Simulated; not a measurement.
## V_N (site 2) (0) in a 96-atom cell of Al3GaN4 (Pm)

One charge state (0) of a vacancy in Al3GaN4 (Pm), run in a cell of 96 host atoms with 1 N taken out.

Main program and level: unnamed code; plane-wave PAW DFT, PBEsol; relaxation and single points of a defect supercell.

## Step 1: The starting structure

The cell holds 95 atoms: 36 Al, 12 Ga and 47 N. Cell: a = 10.087 Å, b = 9.390 Å, c = 10.836 Å, α = 90.0°, β = 90.0°, γ = 90.0°. It derives from Al3GaN4 (space group Pm). Nearest the centre at fractional (0.313, 0.500, 0.420): Al24 at 1.88 Å, Al65 at 1.90 Å, Ga35 at 1.93 Å, Ga20 at 1.93 Å, N84 at 3.06 Å, N68 at 3.06 Å, N47 at 3.06 Å, N31 at 3.06 Å.

Known beforehand: the electronic dielectric constant, (4.99, 4.79, 4.80), and the static one, (9.98, 8.63, 8.67), from a response run on this crystal (DFPT, PBEsol) at that run's own cell.

The cell's shortest repeat is 9.4 Å.

The run is spin-polarised, with the moment locked to 1 μB.

## Step 2: Relaxing the atoms, PBEsol

Random displacements of about 0.05 Å break the site symmetry at the start, so that the relaxation can reach a distorted minimum if there is one. Forces are taken at one point at (¼, ¼, ¼). The electron count is odd, so at least one spin is unpaired; this run locks the moment at 1 μB.

q0_M1.relax/input.yaml

```yaml
crystal:
  lattice:
    - [5.04346018, 0.0, 0.00012639]
    - [0.0, 3.13005226, 0.0]
    - [-0.00322408, 0.0, 5.41800952]
  atoms:
    - { symbol: Al, position: [0.50022857, 0.5, 0.16733093] }
    - { symbol: Al, position: [0.00091951, 0.5, 0.83480524] }
    - { symbol: Al, position: [0.00108727, 0.0, 0.33169215] }
    - { symbol: Ga, position: [0.49941951, 0.0, 0.66620202] }
    - { symbol: "N", position: [0.11117457, 0.0, 0.66632662] }
    - { symbol: "N", position: [0.12245535, 0.5, 0.16715505] }
    - { symbol: "N", position: [0.6251239, 0.5, 0.84019356] }
    - { symbol: "N", position: [0.62319033, 0.0, 0.32629544] }
  supercell: [2, 3, 2]
  defects: [{ vacancy: 22 }]
basis:
  ecutwfc: 420
  xc_grid: 2
hamiltonian:
  xc: pbesol
kpoints:
  mp_grid: { grid: [1, 1, 1], shift: [0.25, 0.25, 0.25] }
magnetization:
  spin_polarized: true
  initial_magnetization: 1
  spin_locking: { lock_magnetization: hard }
scf:
  occupations: { method: fixed }
  max_iter: 60
output:
  forces: true
  charged_corrections: { epsilon: [4.99, 4.79, 4.8], static_epsilon: [9.98, 8.63, 8.67] }
relax:
  f_tol: 0.02
  max_steps: 80
  random_displacement: { amplitude: 0.05, seed: 1140 }
checkpoint:
  write: "../q0_M1.relax.run"
  compress: false
  write_wavefunctions: true
  write_every: 100000
```

Command:

```bash
$ dft run input.yaml --threads 4 --pin off --max-ram 7536MiB --backend cpu --events-out ev --progress --plain --runs-dir out
```

Numbers of over 12 decimals in the logs are rounded to 6 here.

The program printed:

```text
[... repeated set-up lines and file paths are left out, and long positions are rounded to six places ...]
Engine: dft, aarch64-unknown-linux-gnu
Pseudopotentials: kind: paw
Pseudopotential: Al, paw, valence charge 3, recommended cutoff 420 eV (normal), Al.paw
Pseudopotential: Ga, paw, valence charge 13, recommended cutoff 420 eV (normal), Ga.paw
Pseudopotential: N, paw, valence charge 5, recommended cutoff 420 eV (normal), N.paw
Functional definition: PBEsol
  exchange = pbesol_x
  correlation = pbesol_c
Crystal: 95 atoms, lattice volume = 1026.364 Å³
Basis set: ecut = 420 eV, 20007 PW (Γ), exchange–correlation on 144×128×150 points (8 copies of the dense FFT grid, shifted against one another)
Bands: 345, of which v1, the nominal top of the filled ones, is band 250 counted from 1 (249 counted from 0)
Symmetry: 1 space group operations
k-points: 1
Non-local potential: Al, projectors of the file, l = 0: 2, l = 1: 2, l = 2: 1
Non-local potential: Ga, projectors of the file, l = 0: 2, l = 1: 2, l = 2: 3, l = 3: 1
Non-local potential: N, projectors of the file, l = 0: 2, l = 1: 2, l = 2: 1
PAW form: soft (Blöchl's): semilocal exchange-correlation on the pseudo side does not see the compensation charge
PAW frozen core: Al, regenerated for the run's functional, and the local potential with it (the file was generated under x = pbe(κ = 0.804, μ = 0.219515), c = pbe(β = 0.066725))
PAW frozen core: Ga, regenerated for the run's functional, and the local potential with it (the file was generated under x = pbe(κ = 0.804, μ = 0.219515), c = pbe(β = 0.066725))
PAW frozen core: N, regenerated for the run's functional, and the local potential with it (the file was generated under x = pbe(κ = 0.804, μ = 0.219515), c = pbe(β = 0.066725))
PAW one-centre angular grid: Al, 110 points (default); XC on 64 Gauss nodes
PAW one-centre angular grid: Ga, 590 points (default); XC on 64 Gauss nodes
PAW one-centre angular grid: N, 110 points (default); XC on 64 Gauss nodes
Initial density: superposition of atomic densities (chi_scale 0.1, normalization cell, long waves kept (reshape's long-wave potential 0.26 eV rms))
Starting moments: Σ|m| = 1 μB on 95 of 95 sites
Initial wavefunctions: pseudopotential atomic-orbital guess
Functional: x = pbesol(κ = 0.804, μ = 0.123457), c = pbesol(β = 0.046)
SCF iter   1: F=—  HF=-81754.797398 eV  |F-HF|=—  |Δ(HF+E_count)|=         —  Δρ=6.10e-2 (↑6.04e-2 ↓6.10e-2)  dr2=1.70e2  dr2_m=5.94e-2  M=1.000 μB ∫|m|=1.037 μB  β_m=0.30  ethr=3.10e-3  ⟨swp⟩=5.0  Hψ=2080  notcnv=0  defer=186
preconditioner: auto → Resta (q_TF=auto, 2.419 Å⁻¹)  ε∞=3.7  [insulator: Δε(μ)=0.397 eV  Ē_g=15.730 eV  n_scr=252 (ndim 8)  ℏωp=25.9 eV  f_vac=0.000  ε∞_Penn≈3.7]
spin=Collinear: Resta preconditioning applied to the charge; magnetization (m = ρ↑ − ρ↓) channel mixes plain (no charge-response kernel on spin).
SCF iter   2: F=—  HF=-81716.219885 eV  |F-HF|=—  |Δ(HF+E_count)|=    3.86e1  Δρ=3.20e-2 (↑3.15e-2 ↓3.20e-2)  dr2=4.47e1  dr2_m=2.88e-2  M=1.000 μB ∫|m|=1.036 μB  β_m=0.44  ethr=3.10e-3  ⟨swp⟩=3.0  Hψ=1214  notcnv=0  defer=185
SCF iter   3: F=—  HF=-81703.208125 eV  |F-HF|=—  |Δ(HF+E_count)|=    1.30e1  Δρ=1.25e-2 (↑1.24e-2 ↓1.25e-2)  dr2=3.93e0  dr2_m=4.05e-3  M=1.000 μB ∫|m|=1.104 μB  β_m=0.68  ethr=3.10e-3  ⟨swp⟩=3.0  Hψ=1018  notcnv=0  defer=186
SCF iter   4: F=—  HF=-81702.216298 eV  |F-HF|=—  |Δ(HF+E_count)|=   9.92e-1  Δρ=1.47e-3 (↑1.47e-3 ↓1.40e-3)  dr2=6.36e-2  dr2_m=4.54e-4  M=1.000 μB ∫|m|=1.086 μB  β_m=0.81  ethr=7.87e-4  ⟨swp⟩=3.0  Hψ=1190  notcnv=0  defer=185
SCF iter   5: F=—  HF=-81702.239212 eV  |F-HF|=—  |Δ(HF+E_count)|=   2.29e-2  Δρ=1.02e-3 (↑1.02e-3 ↓8.53e-4)  dr2=2.82e-2  dr2_m=7.09e-4  M=1.000 μB ∫|m|=1.080 μB  β_m=0.72  ethr=1.27e-5  ⟨swp⟩=3.0  Hψ=1013  notcnv=0  defer=187
SCF iter   6: F=—  HF=-81702.231556 eV  |F-HF|=—  |Δ(HF+E_count)|=   7.66e-3  Δρ=2.07e-4 (↑2.07e-4 ↓2.03e-4)  dr2=1.59e-3  dr2_m=9.88e-6  M=1.000 μB ∫|m|=1.079 μB  β_m=0.71  ethr=5.65e-6  ⟨swp⟩=2.5  Hψ=1009  notcnv=0  defer=187
SCF iter   7: F=—  HF=-81702.231557 eV  |F-HF|=—  |Δ(HF+E_count)|=   4.97e-7  Δρ=1.47e-4 (↑1.47e-4 ↓7.61e-5)  dr2=6.33e-4  dr2_m=3.49e-5  M=1.000 μB ∫|m|=1.079 μB  β_m=0.70  ethr=3.18e-7  ⟨swp⟩=2.0  Hψ=1181  notcnv=0  defer=187
SCF iter   8: F=—  HF=-81702.231565 eV  |F-HF|=—  |Δ(HF+E_count)|=   7.98e-6  Δρ=3.81e-5 (↑3.81e-5 ↓3.47e-5)  dr2=4.84e-5  dr2_m=1.57e-6  M=1.000 μB ∫|m|=1.078 μB  β_m=0.77  ethr=1.27e-7  ⟨swp⟩=2.0  Hψ=951  notcnv=0  defer=187
SCF iter   9: F=—  HF=-81702.231577 eV  |F-HF|=—  |Δ(HF+E_count)|=   1.23e-5  Δρ=2.87e-5 (↑2.87e-5 ↓1.66e-5)  dr2=2.51e-5  dr2_m=1.13e-6  M=1.000 μB ∫|m|=1.078 μB  β_m=0.72  ethr=2.00e-9  ⟨swp⟩=4.0  Hψ=1699  notcnv=0
SCF iter  10: F=-81702.231574 eV  HF=-81702.231575 eV  |F-HF|=8.90e-7  |Δ(HF+E_count)|=   2.23e-6  Δρ=5.90e-6 (↑5.90e-6 ↓5.38e-6)  dr2=1.23e-6  dr2_m=2.83e-8  M=1.000 μB ∫|m|=1.078 μB  ethr=2.00e-9  ⟨swp⟩=2.0  Hψ=2146  notcnv=0
SCF 1 converged in 10 iterations: F = -81702.231574 eV  dr2 = 1.23e-6
  greatest PAW one-centre occupation: 0.996 electrons in one spin orbital (limit 2), on the Ga atom at site 74 (counted from 0), in its partial waves of l = 2
relax step   1: F+E_penalty+E_count = -81702.23157411 eV  Δ(F+E_penalty+E_count) = +0.000e0 eV  max|allowed force component| = 1.914e0 eV/Å  Δτ_max = 0.0000 Å  (10 SCF iters, dr2 threshold 1.00e-5 eV, accepted)
[... the SCF cycles and remarks between the steps are left out from here to the last step ...]
relax step   2: F+E_penalty+E_count = -81704.21061611 eV  Δ(F+E_penalty+E_count) = -1.979e0 eV  max|allowed force component| = 1.080e0 eV/Å  Δτ_max = 0.1403 Å  (6 SCF iters, dr2 threshold 1.00e-4 eV, accepted)
relax step   3: F+E_penalty+E_count = -81704.98860980 eV  Δ(F+E_penalty+E_count) = -7.780e-1 eV  max|allowed force component| = 1.398e-1 eV/Å  Δτ_max = 0.0716 Å  (6 SCF iters, dr2 threshold 7.28e-5 eV, accepted)
relax step   4: F+E_penalty+E_count = -81704.98947122 eV  Δ(F+E_penalty+E_count) = -8.614e-4 eV  max|allowed force component| = 1.770e-1 eV/Å  Δτ_max = 0.0533 Å  (8 SCF iters, dr2 threshold 1.22e-6 eV, accepted)
relax step   5: F+E_penalty+E_count = -81705.00406041 eV  Δ(F+E_penalty+E_count) = -1.459e-2 eV  max|allowed force component| = 4.802e-2 eV/Å  Δτ_max = 0.0385 Å  (6 SCF iters, dr2 threshold 1.96e-6 eV, accepted)
relax step   6: F+E_penalty+E_count = -81705.00550109 eV  Δ(F+E_penalty+E_count) = -1.441e-3 eV  max|allowed force component| = 3.648e-2 eV/Å  Δτ_max = 0.0078 Å  (7 SCF iters, accepted)
relax step   7: F+E_penalty+E_count = -81705.00698053 eV  Δ(F+E_penalty+E_count) = -1.479e-3 eV  max|allowed force component| = 2.188e-2 eV/Å  Δτ_max = 0.0160 Å  (8 SCF iters, accepted)
SCF iter   1: F=—  HF=-81705.007325 eV  |F-HF|=—  |Δ(HF+E_count)|=         —  Δρ=1.73e-4 (↑1.73e-4 ↓1.57e-4)  dr2=6.72e-4  dr2_m=2.37e-5  M=1.000 μB ∫|m|=1.080 μB  β_m=0.30  ethr=1.60e-6  ⟨swp⟩=4.5  Hψ=1392  notcnv=0  defer=187
SCF iter   2: F=—  HF=-81705.007240 eV  |F-HF|=—  |Δ(HF+E_count)|=   8.50e-5  Δρ=1.19e-4 (↑1.19e-4 ↓1.08e-4)  dr2=3.06e-4  dr2_m=1.30e-5  M=1.000 μB ∫|m|=1.080 μB  β_m=0.60  ethr=1.35e-7  ⟨swp⟩=2.0  Hψ=708  notcnv=0  defer=183
SCF iter   3: F=—  HF=-81705.007184 eV  |F-HF|=—  |Δ(HF+E_count)|=   5.64e-5  Δρ=2.82e-5 (↑2.82e-5 ↓1.85e-5)  dr2=1.98e-5  dr2_m=8.41e-7  M=1.000 μB ∫|m|=1.080 μB  β_m=0.60  ethr=6.14e-8  ⟨swp⟩=2.0  Hψ=948  notcnv=0  defer=182
SCF iter   4: F=—  HF=-81705.007326 eV  |F-HF|=—  |Δ(HF+E_count)|=   1.42e-4  Δρ=8.74e-6 (↑8.74e-6 ↓7.10e-6)  dr2=1.79e-6  dr2_m=5.93e-8  M=1.000 μB ∫|m|=1.080 μB  β_m=0.79  ethr=3.97e-9  ⟨swp⟩=2.0  Hψ=947  notcnv=0  defer=182
SCF iter   5: F=—  HF=-81705.007326 eV  |F-HF|=—  |Δ(HF+E_count)|=   1.25e-7  Δρ=2.10e-6 (↑2.10e-6 ↓2.02e-6)  dr2=1.71e-7  dr2_m=6.74e-10  M=1.000 μB ∫|m|=1.080 μB  β_m=0.71  ethr=3.59e-10  ⟨swp⟩=2.0  Hψ=984  notcnv=0  defer=182
SCF iter   6: F=-81705.007326 eV  HF=-81705.007326 eV  |F-HF|=5.20e-9  |Δ(HF+E_count)|=   4.31e-8  Δρ=6.42e-7 (↑6.06e-7 ↓6.42e-7)  dr2=1.48e-8  dr2_m=3.23e-10  M=1.000 μB ∫|m|=1.080 μB  ethr=2.00e-11  ⟨swp⟩=3.0  Hψ=1694  notcnv=0
SCF 8 converged in 6 iterations: F = -81705.007326 eV  dr2 = 1.48e-8
relax step   8: F+E_penalty+E_count = -81705.00732570 eV  Δ(F+E_penalty+E_count) = -3.452e-4 eV  max|allowed force component| = 9.570e-3 eV/Å  Δτ_max = 0.0055 Å  (6 SCF iters, accepted)
NSCF: frozen V_eff on 1 k-points
the band table was solved once a step of the walk had ended and its energy, with any forces and stress, was formed, with the checks that follow a solve (3235 applications of the Hamiltonian). They found nothing against the state; [...]
SCF converged after 6 iterations
Stability checked in part: among states of this total moment the steps that led to this state did not find it unstable. No probe was made; neither looks for a lower state of another moment (fixed_total_moment; see scf.lower_state_search)
Magnetization: 1.0000 μB (250.0000 up, 249.0000 down)
Absolute magnetization: 1.0648 μB (∫|ρ↑−ρ↓|, with the PAW one-centre terms)
Spin contamination: 0.0021 ħ² per cell (⟨S²⟩ above its minimum at these occupations)
Per-site moments (μB) at R_I (Å): [(0.000504343, 0.779667), (0.000341334, 0.775913), (8.140207567982183e-5, 0.781010), [... 92 left out ...]
Free energy (F): -81705.007326 eV
Harris-Foulkes:  -81705.007326 eV  (|F-HF|=5.20e-9)
Internal energy: -81705.007326 eV  (E = F + TS)
E sigma→0 (E₀):  -81705.007326 eV
Fermi energy:    10.489736 (↑ 10.489736, ↓ 7.703132) eV
--- Per-component energies (eV) ---
  E_band       = 237.344619
  E_kinetic    = 8535.171825
  E_local      = -37787.024680  (includes V_loc(G=0)·N_el)
  E_nonlocal   = 7660.409822
  E_hartree    = 16641.276102
  E_xc         = -5094.767037
  E_vxc        = -5395.360988  (∫ρ·V_xc dr)
  E_paw        = -45583.361971  (= ΣΔE_a)
  E_vpaw       = -6058.406709  (= ΣTr[D̂ρ^β])
  E_aug_tail   = 0.003430  (compensation charges beyond the density's cutoff)
  E_ewald      = -26089.080201
  E_core_change = 12.365383  (= ΣΔE_core)
  E_smearing   = -0.000000  (= −TS)
  E_closure    = -0.000000  (closes the sum)
  Σ components = -81705.007326   (vs F -81705.007326, Δ=0.00e0)
--- Forces (eV/Å), atoms counted from 1 ---
  atom   1  Al     0.00041505     0.00134919    -0.00662383
  atom   2  Al    -0.00326425    -0.00153339     0.00104003
  [... 17 atoms left out ...]
  atom  20  Ga    -0.00033763     0.00956976     0.00016677
  [... 3 atoms left out ...]
  atom  24  Al    -0.00039309    -0.00078075    -0.00204115
  [... 4 atoms left out ...]
  atom  29  N     -0.00500718     0.00222319    -0.00045959
  [... 1 atom left out ...]
  atom  31  N      0.00130624     0.00008172    -0.00022401
  [... 3 atoms left out ...]
  atom  35  Ga    -0.00404210    -0.00217546    -0.00048946
  [... 11 atoms left out ...]
  atom  47  N     -0.00070539    -0.00100854    -0.00463875
  [... 17 atoms left out ...]
  atom  65  Al    -0.00124456    -0.00058796    -0.00315620
  [... 2 atoms left out ...]
  atom  68  N      0.00342150    -0.00356035    -0.00232986
  [... 8 atoms left out ...]
  atom  77  N      0.00011691    -0.00058254     0.00215279
  [... 6 atoms left out ...]
  atom  84  N     -0.00168984    -0.00126648    -0.00143733
  [... 11 atoms left out ...]
  max |Σ_I F_I| component: 1.67e-4 eV/Å
--- Band table (eV) ---
  k-point 0 ↑: bands = ["-7.5414", "-7.2234", "-7.1544", "-7.1010", [... 337 left out ...] "17.3425", "17.3744", "17.3788", "17.4165"]
  k-point 0 ↓: bands = ["-7.5340", "-7.2172", "-7.1420", "-7.0938", [... 337 left out ...] "17.3502", "17.3869", "17.3963", "17.4295"]
--- Relaxed structure (8 steps of the walk, 8 accepted, 0 SCFs on fresh bases) ---
  F+E_penalty+E_count = -81705.00732570 eV   max|allowed force component| = 9.570e-3 eV/Å
  atoms:
    - { symbol: Al, position: [0.250313, 0.168229, 0.086560] }
    - { symbol: Al, position: [-0.000561, 0.165182, 0.417561] }
    [... 17 atoms left out ...]
    - { symbol: Ga, position: [0.248340, 0.337726, 0.345750] }
    [... 3 atoms left out ...]
    - { symbol: Al, position: [0.249580, 0.496011, 0.578431] }
    [... 4 atoms left out ...]
    - { symbol: N, position: [0.061539, 0.499618, 0.582691] }
    [... 1 atom left out ...]
    - { symbol: N, position: [0.312279, 0.333097, 0.662835] }
    [... 3 atoms left out ...]
    - { symbol: Ga, position: [0.261862, 0.658986, 0.342350] }
    [... 11 atoms left out ...]
    - { symbol: N, position: [0.311021, 0.663419, 0.660751] }
    [... 17 atoms left out ...]
    - { symbol: Al, position: [0.502822, 0.507464, 0.415710] }
    [... 2 atoms left out ...]
    - { symbol: N, position: [0.552841, 0.337296, 0.335024] }
    [... 8 atoms left out ...]
    - { symbol: N, position: [0.559052, 0.500473, 0.582147] }
    [... 6 atoms left out ...]
    - { symbol: N, position: [0.559420, 0.671151, 0.331730] }
    [... 11 atoms left out ...]
```

The job ended after 5 min (4 threads of Arm Neoverse V1, shared host; peak memory 3.8 GiB; 20 min of CPU time).

Step by step:

| step | energy less that of the first step (eV) | largest force component (eV/Å) |
| --- | --- | --- |
| 1 | 0.0000 | 1.9138 |
| 2 | -1.9790 | 1.0795 |
| 3 | -2.7570 | 0.1398 |
| 4 | -2.7579 | 0.1770 |
| 5 | -2.7725 | 0.0480 |
| 6 | -2.7739 | 0.0365 |
| 7 | -2.7754 | 0.0219 |
| 8 | -2.7758 | 0.0096 |

The atoms that moved most (Å, from the sites as typed, ahead of the random displacement, the mean shift of all atoms taken out):

| atom | dx | dy | dz | length |
| --- | --- | --- | --- | --- |
| Ga35 | 0.117 | -0.073 | 0.094 | 0.166 |
| Ga20 | -0.020 | 0.041 | 0.131 | 0.138 |
| Al65 | 0.018 | 0.070 | -0.025 | 0.076 |
| Al24 | -0.011 | -0.038 | -0.063 | 0.075 |
| N23 | -0.019 | 0.011 | 0.063 | 0.067 |
| N36 | 0.059 | -0.027 | 0.014 | 0.067 |
| N84 | 0.033 | 0.042 | -0.022 | 0.057 |
| N21 | -0.045 | -0.025 | -0.010 | 0.052 |

The largest force component ends at 0.0096 eV/Å, within the tolerance of 0.02 eV/Å. The energy fell by 2.78 eV, counted from the randomly displaced start.

Neighbours of the ideal centre at the end:

| atom | distance (Å) |
| --- | --- |
| Ga35 | 1.789 |
| Al24 | 1.830 |
| Ga20 | 1.841 |
| Al65 | 1.921 |
| N68 | 3.010 |
| N47 | 3.026 |
| N77 | 3.043 |
| N31 | 3.062 |
| N29 | 3.086 |
| N36 | 3.098 |
| N84 | 3.115 |

[end of part 1 of 2]

[Logs are printed without paths, hosts, clocks, repeated set-up lines and the standing remarks that a program may print on its own settings, such as how far it seeks lower states.]

[Hosts, paths, dates, database ids (printed as entryN), source tags and the programs' standing remarks are cut or masked in the printed files.]

[A defect's name tells the site on which it was built; relaxed atoms can leave that site.]

[For some hosts the program warned that the k-mesh of the response run may be too coarse for force constants and the static dielectric constant; such warnings are not shown here.]
